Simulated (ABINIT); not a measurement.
# SnS2 (Berndtite-2T): G0W0 in ABINIT against the wavefunction cutoff in GW

Aim: move the wavefunction cutoff in GW of a G0W0 run on SnS2 (Berndtite-2T) over a wide range.

Main program and level: ABINIT 10.8.3; PBE and many-body steps on it, plane waves.

Report form: the programs' logs are mostly left out.

The database entry behind the starting cell differs from later determinations by our own check (c about 0.5 % short), so it need not match the best structure at ambient conditions.

### 1. Set-up

Symmetry: P-3m1, No. 164, trigonal system. The conventional cell has a = 3.639 Å, b = 3.639 Å, c = 5.868 Å, α = 90.00°, β = 90.00°, γ = 120.00°. Sn has 6 S at 2.56 Å nearest. S has 3 Sn at 2.56 Å nearest. Farther neighbours and most contacts between anions are not listed.

The cell and positions come from the Crystallography Open Database and are kept as given unless a step says otherwise.

### 2. Screening, 3×3×2 mesh, 122 bands, screening to 163.3 eV

This step: ABINIT 10.8.3; RPA screening on PBE, plane waves, norm-conserving pseudopotentials.

The RPA dielectric matrix is built and inverted for each q.

Contents of run.abi:

```
acell 3*1.0 Angstrom
rprim 
  3.639000000016 -0.000000000004 0.000000000000
  -1.819500000005 3.151466444388 0.000000000000
  0.000000000000 0.000000000000 5.868000000000
ntypat 2
znucl 50 16
natom 3
typat 1 2 2
xred 
  0.000000000000 0.000000000000 0.000000000000
  0.333333333333 0.666666666667 0.250000000000
  0.666666666667 0.333333333333 0.750000000000
pp_dirpath "pseudos"
pseudos "Sn.upf, S.upf"
ecut 32
ngkpt 3 3 2
nshiftk 1
shiftk 0 0 0
kptopt 1
chksymbreak 0
istwfk *1
occopt 1
irdwfk 1
optdriver 3
nband 122
ecuteps 6
inclvkb 2
awtr 1
symchi 1
ecutwfn 9.6
indata_prefix "in"
outdata_prefix "out"
tmpdata_prefix "tmp"
```

Launch:

```console
$ OMP_NUM_THREADS=1 mpirun -n 8 abinit run.abi > log
```

The job ended after 5.1 s (8 MPI ranks of Intel Xeon Platinum 8488C (Sapphire Rapids), shared host; peak memory 0.66 GiB; 39 s of CPU time).

This step gave:

```yaml
eps_infinity_with_local_fields_on_this_mesh_along_the_program_s_q_direction: 10.99
the_same_without_local_fields: 12.82
plasma_frequency: 22.69 eV
plane_waves_in_the_screening_matrix: 313
```

Local fields lower ε∞ by 14 %. On a Γ-centred mesh this coarse the value itself is usually too large, while a short band sum pulls it down.

### 3. 9.6 Ha

This step: G0W0 on PBE, plane waves, norm-conserving pseudopotentials.

run.abi, as its differences from that of step 2:

```diff
@@ -24,8 +24,17 @@
 irdwfk 1
-optdriver 3
+optdriver 4
 nband 122
+gwcalctyp 0
+ecutsigx 9.6
+symsigma 1
+nkptgw 2
+kptgw 
+  0.0000000000 0.0000000000 0.0000000000
+  0.3333333333 0.0000000000 0.5000000000
+bdgw 
+  11 15
+  12 15
 ecuteps 6
-inclvkb 2
-awtr 1
-symchi 1
+irdscr 1
+ppmodel 1
 ecutwfn 9.6
```

The job ended after 7 s (8 MPI ranks; peak memory 0.88 GiB; 55 s of CPU time).

Numbers from this step:

```
G0W0 gap on the points computed              : 2.643 eV
starting gap on the mesh                     : 1.890 eV
k of the valence top                         : 0, 0, 0
k of the conduction bottom                   : 0.3333, 0, 0.5
Z at the valence top                         : 0.768
Z at the conduction bottom                   : 0.792
least direct G0W0 gap on the computed points : 2.714 eV
```

### 4. Screening, 3×3×2 mesh, 122 bands, screening to 163.3 eV

This step: RPA screening on PBE, plane waves, norm-conserving pseudopotentials.

run.abi, as its differences from that of step 3:

```diff
@@ -24,18 +24,9 @@
 irdwfk 1
-optdriver 4
+optdriver 3
 nband 122
-gwcalctyp 0
-ecutsigx 9.6
-symsigma 1
-nkptgw 2
-kptgw 
-  0.0000000000 0.0000000000 0.0000000000
-  0.3333333333 0.0000000000 0.5000000000
-bdgw 
-  11 15
-  12 15
 ecuteps 6
-irdscr 1
-ppmodel 1
-ecutwfn 9.6
+inclvkb 2
+awtr 1
+symchi 1
+ecutwfn 16
 indata_prefix "in"
```

Elapsed: 5.9 s, on 8 MPI ranks; peak memory 0.79 GiB.

Numbers from this step:

* ε∞ with local fields, on this mesh, along the program's q direction: 11.00
* the same without local fields: 12.81
* plasma frequency: 23.04 eV
* plane waves in the screening matrix: 313

### 5. 16 Ha

The self-energy is evaluated for the states that the input lists, and the levels follow from it, in one-shot runs by the linearised quasiparticle equation.

This step: G0W0 on PBE, plane waves, norm-conserving pseudopotentials.

run.abi, as its differences from that of step 4:

```diff
@@ -24,8 +24,17 @@
 irdwfk 1
-optdriver 3
+optdriver 4
 nband 122
+gwcalctyp 0
+ecutsigx 16
+symsigma 1
+nkptgw 2
+kptgw 
+  0.0000000000 0.0000000000 0.0000000000
+  0.3333333333 0.0000000000 0.5000000000
+bdgw 
+  11 15
+  12 15
 ecuteps 6
-inclvkb 2
-awtr 1
-symchi 1
+irdscr 1
+ppmodel 1
 ecutwfn 16
```

It took 7.2 s on 8 MPI ranks; peak memory 0.97 GiB.

This step gave:

```
G0W0 gap on the points computed              : 2.613 eV
starting gap on the mesh                     : 1.890 eV
k of the valence top                         : 0, 0, 0
k of the conduction bottom                   : 0.3333, 0, 0.5
Z at the valence top                         : 0.768
Z at the conduction bottom                   : 0.792
least direct G0W0 gap on the computed points : 2.68 eV
```

The gap on the mesh goes from 1.89 eV to 2.61 eV, a correction of +0.72 eV.

### 6. Screening, 3×3×2 mesh, 122 bands, screening to 163.3 eV

This step: RPA screening on PBE, plane waves, norm-conserving pseudopotentials.

run.abi, as its differences from that of step 5:

```diff
@@ -24,18 +24,9 @@
 irdwfk 1
-optdriver 4
+optdriver 3
 nband 122
-gwcalctyp 0
-ecutsigx 16
-symsigma 1
-nkptgw 2
-kptgw 
-  0.0000000000 0.0000000000 0.0000000000
-  0.3333333333 0.0000000000 0.5000000000
-bdgw 
-  11 15
-  12 15
 ecuteps 6
-irdscr 1
-ppmodel 1
-ecutwfn 16
+inclvkb 2
+awtr 1
+symchi 1
+ecutwfn 24
 indata_prefix "in"
```

Elapsed: 7.7 s, on 8 MPI ranks; peak memory 0.99 GiB.

Numbers from this step:

```
ε∞ with local fields, on this mesh, along the program's q direction : 10.99
the same without local fields                                       : 12.80
plasma frequency                                                    : 23.08 eV
plane waves in the screening matrix                                 : 313
```

### 7. 24 Ha

This step: G0W0 on PBE, plane waves, norm-conserving pseudopotentials.

run.abi, as its differences from that of step 6:

```diff
@@ -24,8 +24,17 @@
 irdwfk 1
-optdriver 3
+optdriver 4
 nband 122
+gwcalctyp 0
+ecutsigx 24
+symsigma 1
+nkptgw 2
+kptgw 
+  0.0000000000 0.0000000000 0.0000000000
+  0.3333333333 0.0000000000 0.5000000000
+bdgw 
+  11 15
+  12 15
 ecuteps 6
-inclvkb 2
-awtr 1
-symchi 1
+irdscr 1
+ppmodel 1
 ecutwfn 24
```

It took 7.6 s on 8 MPI ranks; peak memory 1.1 GiB; 59 s of CPU time.

This step gave:

```
G0W0 gap on the points computed              : 2.635 eV
starting gap on the mesh                     : 1.890 eV
k of the valence top                         : 0, 0, 0
k of the conduction bottom                   : 0.3333, 0, 0.5
least direct G0W0 gap on the computed points : 2.706 eV
```

Against the run before, the gap moves by +0.022 eV.

### 8. Screening, 3×3×2 mesh, 122 bands, screening to 163.3 eV

This step: RPA screening on PBE, plane waves, norm-conserving pseudopotentials.

run.abi, as its differences from that of step 7:

```diff
@@ -24,18 +24,8 @@
 irdwfk 1
-optdriver 4
+optdriver 3
 nband 122
-gwcalctyp 0
-ecutsigx 24
-symsigma 1
-nkptgw 2
-kptgw 
-  0.0000000000 0.0000000000 0.0000000000
-  0.3333333333 0.0000000000 0.5000000000
-bdgw 
-  11 15
-  12 15
 ecuteps 6
-irdscr 1
-ppmodel 1
-ecutwfn 24
+inclvkb 2
+awtr 1
+symchi 1
 indata_prefix "in"
```

The job ended after 19 s (8 MPI ranks; peak memory 1.3 GiB).

This step gave:

- ε∞ with local fields, on this mesh, along the program's q direction: 10.99
- the same without local fields: 12.80
- plasma frequency: 23.08 eV
- plane waves in the screening matrix: 313

### 9. 32 Ha

This step: G0W0 on PBE, plane waves, norm-conserving pseudopotentials.

run.abi, as its differences from that of step 8:

```diff
@@ -24,8 +24,17 @@
 irdwfk 1
-optdriver 3
+optdriver 4
 nband 122
+gwcalctyp 0
+ecutsigx 32
+symsigma 1
+nkptgw 2
+kptgw 
+  0.0000000000 0.0000000000 0.0000000000
+  0.3333333333 0.0000000000 0.5000000000
+bdgw 
+  11 15
+  12 15
 ecuteps 6
-inclvkb 2
-awtr 1
-symchi 1
+irdscr 1
+ppmodel 1
 indata_prefix "in"
```

Run time: 12 s. Hardware: 8 MPI ranks; peak memory 1.3 GiB; 90 s of CPU time.

Numbers from this step:

```
G0W0 gap on the points computed              : 2.633 eV
starting gap on the mesh                     : 1.890 eV
k of the valence top                         : 0, 0, 0
k of the conduction bottom                   : 0.3333, 0, 0.5
least direct G0W0 gap on the computed points : 2.705 eV
```

Against the run before, the gap moves by −0.002 eV.

### 10. The runs together

Times are wall times on 8 MPI ranks of Intel Xeon Platinum 8488C (Sapphire Rapids), shared host, good to a factor of about two. A run's time includes the screening step that it read.

```
   run   mesh  bands  screening cutoff (eV)  DFT gap (eV)  gap on the mesh (eV)  direct (eV)  ε∞ used  time
9.6 Ha  3×3×2    122                  163.3         1.890                 2.643        2.714    10.99  12 s
 16 Ha  3×3×2    122                  163.3         1.890                 2.613        2.680    11.00  13 s
 24 Ha  3×3×2    122                  163.3         1.890                 2.635        2.706    10.99  15 s
 32 Ha  3×3×2    122                  163.3         1.890                 2.633        2.705    10.99  30 s
```

### 11. Summary of results

- 9.6 Ha: 2.643 eV
- 16 Ha: 2.613 eV
- 24 Ha: 2.635 eV
- 32 Ha: 2.633 eV
- known limits: not at the basis limit; exchange with frozen shells missing; no spin-orbit coupling; coarse k mesh

**Reading.** The setting moved: wavefunction cutoff in GW. From 9.6 Ha to 32 Ha the gap moves by −0.01 eV, for 2.5 times the time, not steadily: it passes through 2.61 eV. It holds to 0.03 eV from 9.6 Ha on. Bands and screening cutoff are coupled, so a series along one setting does not show full convergence. The exchange cutoff follows the wavefunction cutoff here. Bands and cutoff are finite, so the gap is not at the basis limit. The miss can reach some tenths of an eV and take either sign; the mesh is an error of its own. In the G0W0 runs levels were corrected at 2 k points alone, so a gap called «on the mesh» is the least over those, and an edge elsewhere would be missed. The 3×3×2 mesh is coarse for this cell, which bears on the long-range parts of exchange and screening. The norm-conserving file of at least one element keeps a d shell over frozen s and p shells of the same row. Exchange with those shells is missing from the self-energy, an error of 0.3 to 0.9 eV in cases checked, whose sign depends on which edge lies on those atoms. The many-body steps are scalar-relativistic: spin-orbit coupling is not in them.

[Paths, hosts, dates, memory and timing lines, banners, echoed tables and standing remarks are left out of the program output.]

[Logs are printed without paths, hosts, clocks, repeated set-up lines and the standing remarks that a program may print on its own settings, such as how far it seeks lower states.]

[Runs of the session that timed out or met a known fault of the program may be left out.]

[Hosts, paths, dates, database ids (printed as entryN), source tags and the programs' standing remarks are cut or masked in the printed files.]

[G0W0 gaps are taken among the corrected bands and points alone; a level outside them can change the order at an edge.]

[Where the unnamed code stands beside ABINIT at settings called matched, ABINIT's density can come from a denser mesh and the files from another edition; pairs whose starting gaps differed by over 0.03 eV were left out, so agreement reads better than it is.]
